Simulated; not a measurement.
# Charge state +3 of Si_i (8-fold void) in SiO2 (P3_221), part 2 of 2

Aim: the structure, spin and electronic states of Si_i (8-fold void) in SiO2 (P3_221) with charge +3. The model is a cell of 72 host atoms with 1 Si put in.

Plane-wave PAW DFT, PBEsol; relaxation and single points of a defect supercell at fixed charge in a uniform background.

So far. Step 2 (Geometry, PBEsol): Among the atoms that came to bonding distance: O15–Si73 1.81 Å (from 2.39); O59–Si73 1.73 Å (from 2.28).

## 3. Single point on the relaxed structure

Level of this step: plane-wave PAW DFT, PBEsol; single point of a charged defect supercell on the structure relaxed with PBEsol.

The relaxed structure is kept and the sampling changed to a 2×2×2 shifted mesh. This run also reports how far each state near the gap is spread, and the spin density at the nuclei.

The sampling is now a 2×2×2 shifted mesh.

qp3_M1.point/input.yaml

```yaml
crystal:
  checkpoint: "../qp3_M1.relax.run"
  host: checkpoint
total_charge: 3
basis:
  ecutwfc: 420
  xc_grid: 2
hamiltonian:
  xc: pbesol
kpoints:
  mp_grid: { grid: [2, 2, 2], shift: [0.5, 0.5, 0.5] }
magnetization:
  spin_polarized: true
  initial_magnetization: 1
  spin_locking: { lock_magnetization: hard }
scf:
  occupations: { method: fermi_dirac, width: 0.01 }
  max_iter: 100
output:
  forces: true
  eigenvalues: true
  charged_corrections:
    epsilon: [2.49, 2.49, 2.52]
    static_epsilon: [4.62, 4.62, 4.85]
    defect_position: [1.0, 0.173757, 0.416667]
  eigenstates: { localisation: true }
  populations: true
  efg: {}
checkpoint:
  read: "../qp3_M1.relax.run"
  write: "../qp3_M1.point.run"
  compress: false
  write_wavefunctions: false
  write_every: 100000
```

Started as:

```bash
$ dft run input.yaml --threads 8 --pin off --max-ram 22609MiB --backend cpu --events-out ev --progress --plain --runs-dir out
```

Numbers of over 12 decimals in the logs are rounded to 6 here.

What it wrote:

```text
[...]
crystal.checkpoint: the structure is that of <dir>, a `relax` run, at its step 19: its result, under pbesol at a charge of 3 e; 73 atoms read, 0 with a starting moment; crystal.structure_sha256 for this input is
[...]
Crystal: 73 atoms, lattice volume = 922.944 Å³
Basis set: ecut = 420 eV, 18049 PW (Γ), exchange–correlation on 144×144×150 points (8 copies of the dense FFT grid, shifted against one another)
Bands: 266, of which v1, the nominal top of the filled ones, is band 193 counted from 1 (192 counted from 0)
Symmetry: 1 space group operations
[...]
k-points: 4 of 8 (time reversal used)
[...]
Stability of the state it starts from, as read at its close in the collinear treatment: not read negative (Ritz values of 1 − χ₀K, real part plus size of imaginary part, from 1.0 to 1.3, by its mixing steps under no symmetry); [...]
Starting moments: Σ|m| = 1 μB on 73 of 73 sites; this step starts from the density that it was given
[...]
iter 1 solved again at ethr=2.74e-7 eV; its pass at ethr=3.10e-3 eV (dr2=1.05e-3 eV) is discarded
[...]
SCF iter   5: F=-42551.514159 eV  HF=-42551.514159 eV  |F-HF|=1.05e-8  |Δ(HF+E_count)|=   3.70e-8  Δρ=8.89e-7 (↑8.83e-7 ↓8.89e-7)  dr2=2.20e-8  dr2_m=2.98e-10  M=1.000 μB ∫|m|=1.044 μB  ethr=2.48e-11  ⟨swp⟩=3.5  Hψ=5244  notcnv=0
SCF 1 converged in 5 iterations: F = -42551.514159 eV  dr2 = 2.20e-8
[...]
SCF converged after 5 iterations
Magnetization: 1.0000 μB (193.0000 up, 192.0000 down)
Absolute magnetization: 1.0452 μB (∫|ρ↑−ρ↓|, with the PAW one-centre terms)
[...]
Per-site moments (μB) at R_I (Å): [(0.000145884, 0.659121), (-9.80290942050686e-6, 0.667086), (0.00103188, 0.655214), [... 70 left out ...]
Free energy (F): -42551.514159 eV
[...]
Internal energy: -42551.514159 eV  (E = F + TS)
E sigma→0 (E₀):  -42551.514159 eV
Fermi energy:    4.673993 (↑ 6.027177, ↓ 3.973665) eV
[...]
--- Forces (eV/Å), atoms counted from 1 ---
  atom   1  Si    -0.00923969     0.00613137    -0.01062988
  atom   2  Si    -0.00529677     0.00064220    -0.00904386
  [... 1 atom left out ...]
  atom   4  O      0.00148935     0.00457104     0.00558702
  atom   5  O      0.00516959     0.00019509     0.00355636
  [... 1 atom left out ...]
  atom   7  O     -0.00318492     0.00195573     0.00724818
  [... 3 atoms left out ...]
  atom  11  Si    -0.01190579    -0.00632118    -0.00563525
  [... 3 atoms left out ...]
  atom  15  O      0.00562920    -0.00293309    -0.00749563
  [... 23 atoms left out ...]
  atom  39  Si    -0.00832209    -0.01039569     0.00142470
  [... 5 atoms left out ...]
  atom  45  O      0.01029513     0.00448942    -0.00265665
  [... 7 atoms left out ...]
  atom  53  O     -0.00809601     0.00579442    -0.01928270
  [... 5 atoms left out ...]
  atom  59  O      0.00329947     0.00694731    -0.00480841
  [... 13 atoms left out ...]
  atom  73  Si     0.00766598     0.00590739     0.01313378
  max |Σ_I F_I| component: 4.51e-5 eV/Å
--- PAW observables at the nuclei: V_zz in 10²¹ V/m², potentials from the cell's mean, atoms counted from 1 ---
  [... 6 lines on atoms farther from the defect left out ...]
  atom   4  O  V_zz =    +8.328819   η = 0.3859   by run symmetry: allowed
            electrostatic potential = -618.484533 V   contact ρ = 2140.883373 e/Å³   contact ρ_s (e/Å³): all electrons +0.533898, valence +0.637830
  atom   5  O  V_zz =    +9.489047   η = 0.1552   by run symmetry: allowed
[...]
atom   7  O  V_zz =   -10.696393   η = 0.1934   by run symmetry: allowed
[...]
atom  11  Si V_zz =    -6.745823   η = 0.7554   by run symmetry: allowed
[...]
atom  15  O  V_zz =    -9.036431   η = 0.2163   by run symmetry: allowed
[...]
atom  39  Si V_zz =    +7.040886   η = 0.4089   by run symmetry: allowed
[...]
atom  45  O  V_zz =    +8.780081   η = 0.2323   by run symmetry: allowed
[...]
atom  53  O  V_zz =    -7.407638   η = 0.9494   by run symmetry: allowed
[...]
atom  59  O  V_zz =   -10.231755   η = 0.2161   by run symmetry: allowed
[...]
atom  73  Si V_zz =    +3.500778   η = 0.0298   by run symmetry: allowed
[...]
F Makov-Payne    = n/a  (the rows are of the electrons' constant alone; dft place-levels tells what screens the charge)
[...]
--- Band table (eV; the first three rows and the last of 8) ---
[...]
[... further k-points left out ...]
--- Löwdin populations: 73 sites ---
  site symbol       q [e]    m [muB]
     0     Si      2.2257    -0.0030
     1     Si      2.2134    -0.0000
  [... 1 atom left out ...]
     3      O      6.7369     0.0638
     4      O      6.7330     0.0020
  [... 1 atom left out ...]
     6      O      6.6765     0.0548
  [... 3 atoms left out ...]
    10     Si      2.2230     0.0029
  [... 3 atoms left out ...]
    14      O      6.6668     0.0357
  [... 23 atoms left out ...]
    38     Si      2.2356     0.0009
  [... 5 atoms left out ...]
    44      O      6.7282     0.0473
  [... 7 atoms left out ...]
    52      O      6.7214     0.0511
  [... 5 atoms left out ...]
    58      O      6.6653     0.0509
  [... 13 atoms left out ...]
    72     Si      2.6716     0.6278
  spilling = 0.013603 (of n_electrons = 385.000000)
```

Wall time 1.8 min (8 threads of Arm Neoverse V2, shared host); peak memory 8 GiB.

In the SCF lines HF is the Harris–Foulkes energy and dr2 the Hartree energy of the density residual, in eV; the loop may stop once dr2 is under the threshold and the program's other checks hold. Hψ counts applications of the Hamiltonian.

Under PBEsol at a 2×2×2 shifted mesh the largest force component on this structure is 0.02 eV/Å.

States next to the filling edge at the first k-point, on the run's own zero (eigenstates.tsv). The participation number counts the atoms that a state is spread over, of 73; bands count from 0.

```
spin  band  energy (eV)  occupation  participation  largest share on  share
down   186        2.491        1.00           29.3               O50   0.06
down   187        2.545        1.00           20.6               O67   0.11
down   188        2.591        1.00           20.5               O42   0.10
down   189        2.631        1.00           25.9               O32   0.07
down   190        2.669        1.00           16.7               O34   0.11
down   191        2.700        1.00           16.9               O70   0.15
down   192        5.256        0.00            4.3              Si73   0.45
down   193        8.251        0.00            9.8              Si73   0.25
down   194        8.706        0.00           26.0              Si73   0.11
down   195        8.898        0.00           12.1              Si73   0.24
down   196        9.446        0.00           25.5              Si73   0.14
  up   187        2.544        1.00           20.5               O67   0.11
  up   188        2.589        1.00           20.5               O42   0.10
  up   189        2.630        1.00           25.7               O32   0.07
  up   190        2.668        1.00           16.6               O34   0.11
  up   191        2.699        1.00           16.8               O70   0.15
  up   192        4.105        1.00            4.4              Si73   0.44
  up   193        8.063        0.00            8.9              Si73   0.27
  up   194        8.448        0.00           14.1              Si73   0.21
  up   195        8.539        0.00            7.9              Si73   0.32
  up   196        9.231        0.00           27.5              Si73   0.14
  up   197        9.594        0.00           37.2              Si11   0.06
```

Under PBEsol at the first k-point of a 2×2×2 shifted mesh, the highest filled state is spin up, spread over 4 of 73 atoms, and the lowest empty one, 1.15 eV above it, is spin down, spread over 4 of 73 atoms.

Valence electrons by atom (Löwdin), nearest atoms first, with the excess over far atoms of the same element, which can also hold differences between inequivalent host sites (the log counts sites from 0):

```
atom  distance from the centre (Å)  electrons  excess
Si73                          0.55      2.672   0.457
 O15                          2.03      6.667  -0.092
 O59                          2.03      6.665  -0.093
 O53                          2.04      6.721  -0.037
  O7                          2.11      6.676  -0.082
  O4                          2.16      6.737  -0.022
 O45                          2.43      6.728  -0.030
Si11                          2.63      2.223   0.009
```

The largest moments in the atoms' spheres: Si73 0.16, O4 0.06, O7 0.05, O59 0.05, O53 0.05, O45 0.04 μB.

Contact couplings A = (2/3) μ0 ge μB gN μN ρs / (2S h), for each element's most abundant magnetic isotope:

| atom | isotope | distance from the centre (Å) | contact spin density (e/Å³) | A (MHz) |
| --- | --- | --- | --- | --- |
| Si73 | 29Si | 0.55 | 17.3 | -2279.0 |
| O59 | 17O | 2.03 | 1.03 | -92.5 |
| O7 | 17O | 2.11 | 0.960 | -86.3 |
| O53 | 17O | 2.04 | 0.628 | -56.4 |
| O4 | 17O | 2.16 | 0.534 | -48.0 |
| O15 | 17O | 2.03 | 0.288 | -25.8 |
| Si65 | 29Si | 3.64 | 0.166 | -21.9 |
| O45 | 17O | 2.43 | 0.216 | -19.4 |
| Si3 | 29Si | 3.68 | 0.0674 | -8.9 |
| Si39 | 29Si | 2.63 | -0.0397 | 5.2 |

## 4. What came out

```
charge                                                                 : +3
total moment                                                           : 1.00 μB, locked in the input
energy gained in the first finished relaxation of this state as set up : 5.70 eV, from the start as set up
largest displacement from the places given at the start                : 0.56 Å
neighbours of Si73                                                     : O 1.73, O 1.81, O 1.83, O 2.28, Si 2.52, O 2.62, O 2.65 Å
highest filled state at the first k-point                              : spin up, spread over 4 of 73 atoms
lowest empty state at the first k-point                                : 1.15 eV above it, spin down, spread over 4 of 73 atoms
largest contact hyperfine coupling                                     : -2279 MHz (29Si, Si73)
```

At charge +3 the cell relaxes by 5.70 eV from its start (a figure that depends in part on that start) in its first finished relaxation; after the last one (PBEsol) atoms stand up to 0.56 Å from the places given at the start; at the first k-point the highest filled state is spread over 4 of 73 atoms and the lowest empty one lies 1.15 eV above it. The energy fell by 5.697 eV from the randomly displaced start; against the sites as typed, Si73 ends farthest off, by 0.56 Å, once the mean shift is taken out. Atoms in the farther half of the cell moved by 0.11 Å (median): the host may distort by itself, the coarse k-points may move its atoms, or the cell is too small for the defect's strain, so these moves and energies may not be those of an isolated defect. Limits: PBEsol makes the gap too small and tends to spread out bound carriers.

[Logs are printed without paths, hosts, clocks, repeated set-up lines and the standing remarks that a program may print on its own settings, such as how far it seeks lower states.]

[Hosts, paths, dates, database ids (printed as entryN), source tags and the programs' standing remarks are cut or masked in the printed files.]

[A defect's name tells the site on which it was built; relaxed atoms can leave that site.]

[For some hosts the program warned that the k-mesh of the response run may be too coarse for force constants and the static dielectric constant; such warnings are not shown here.]
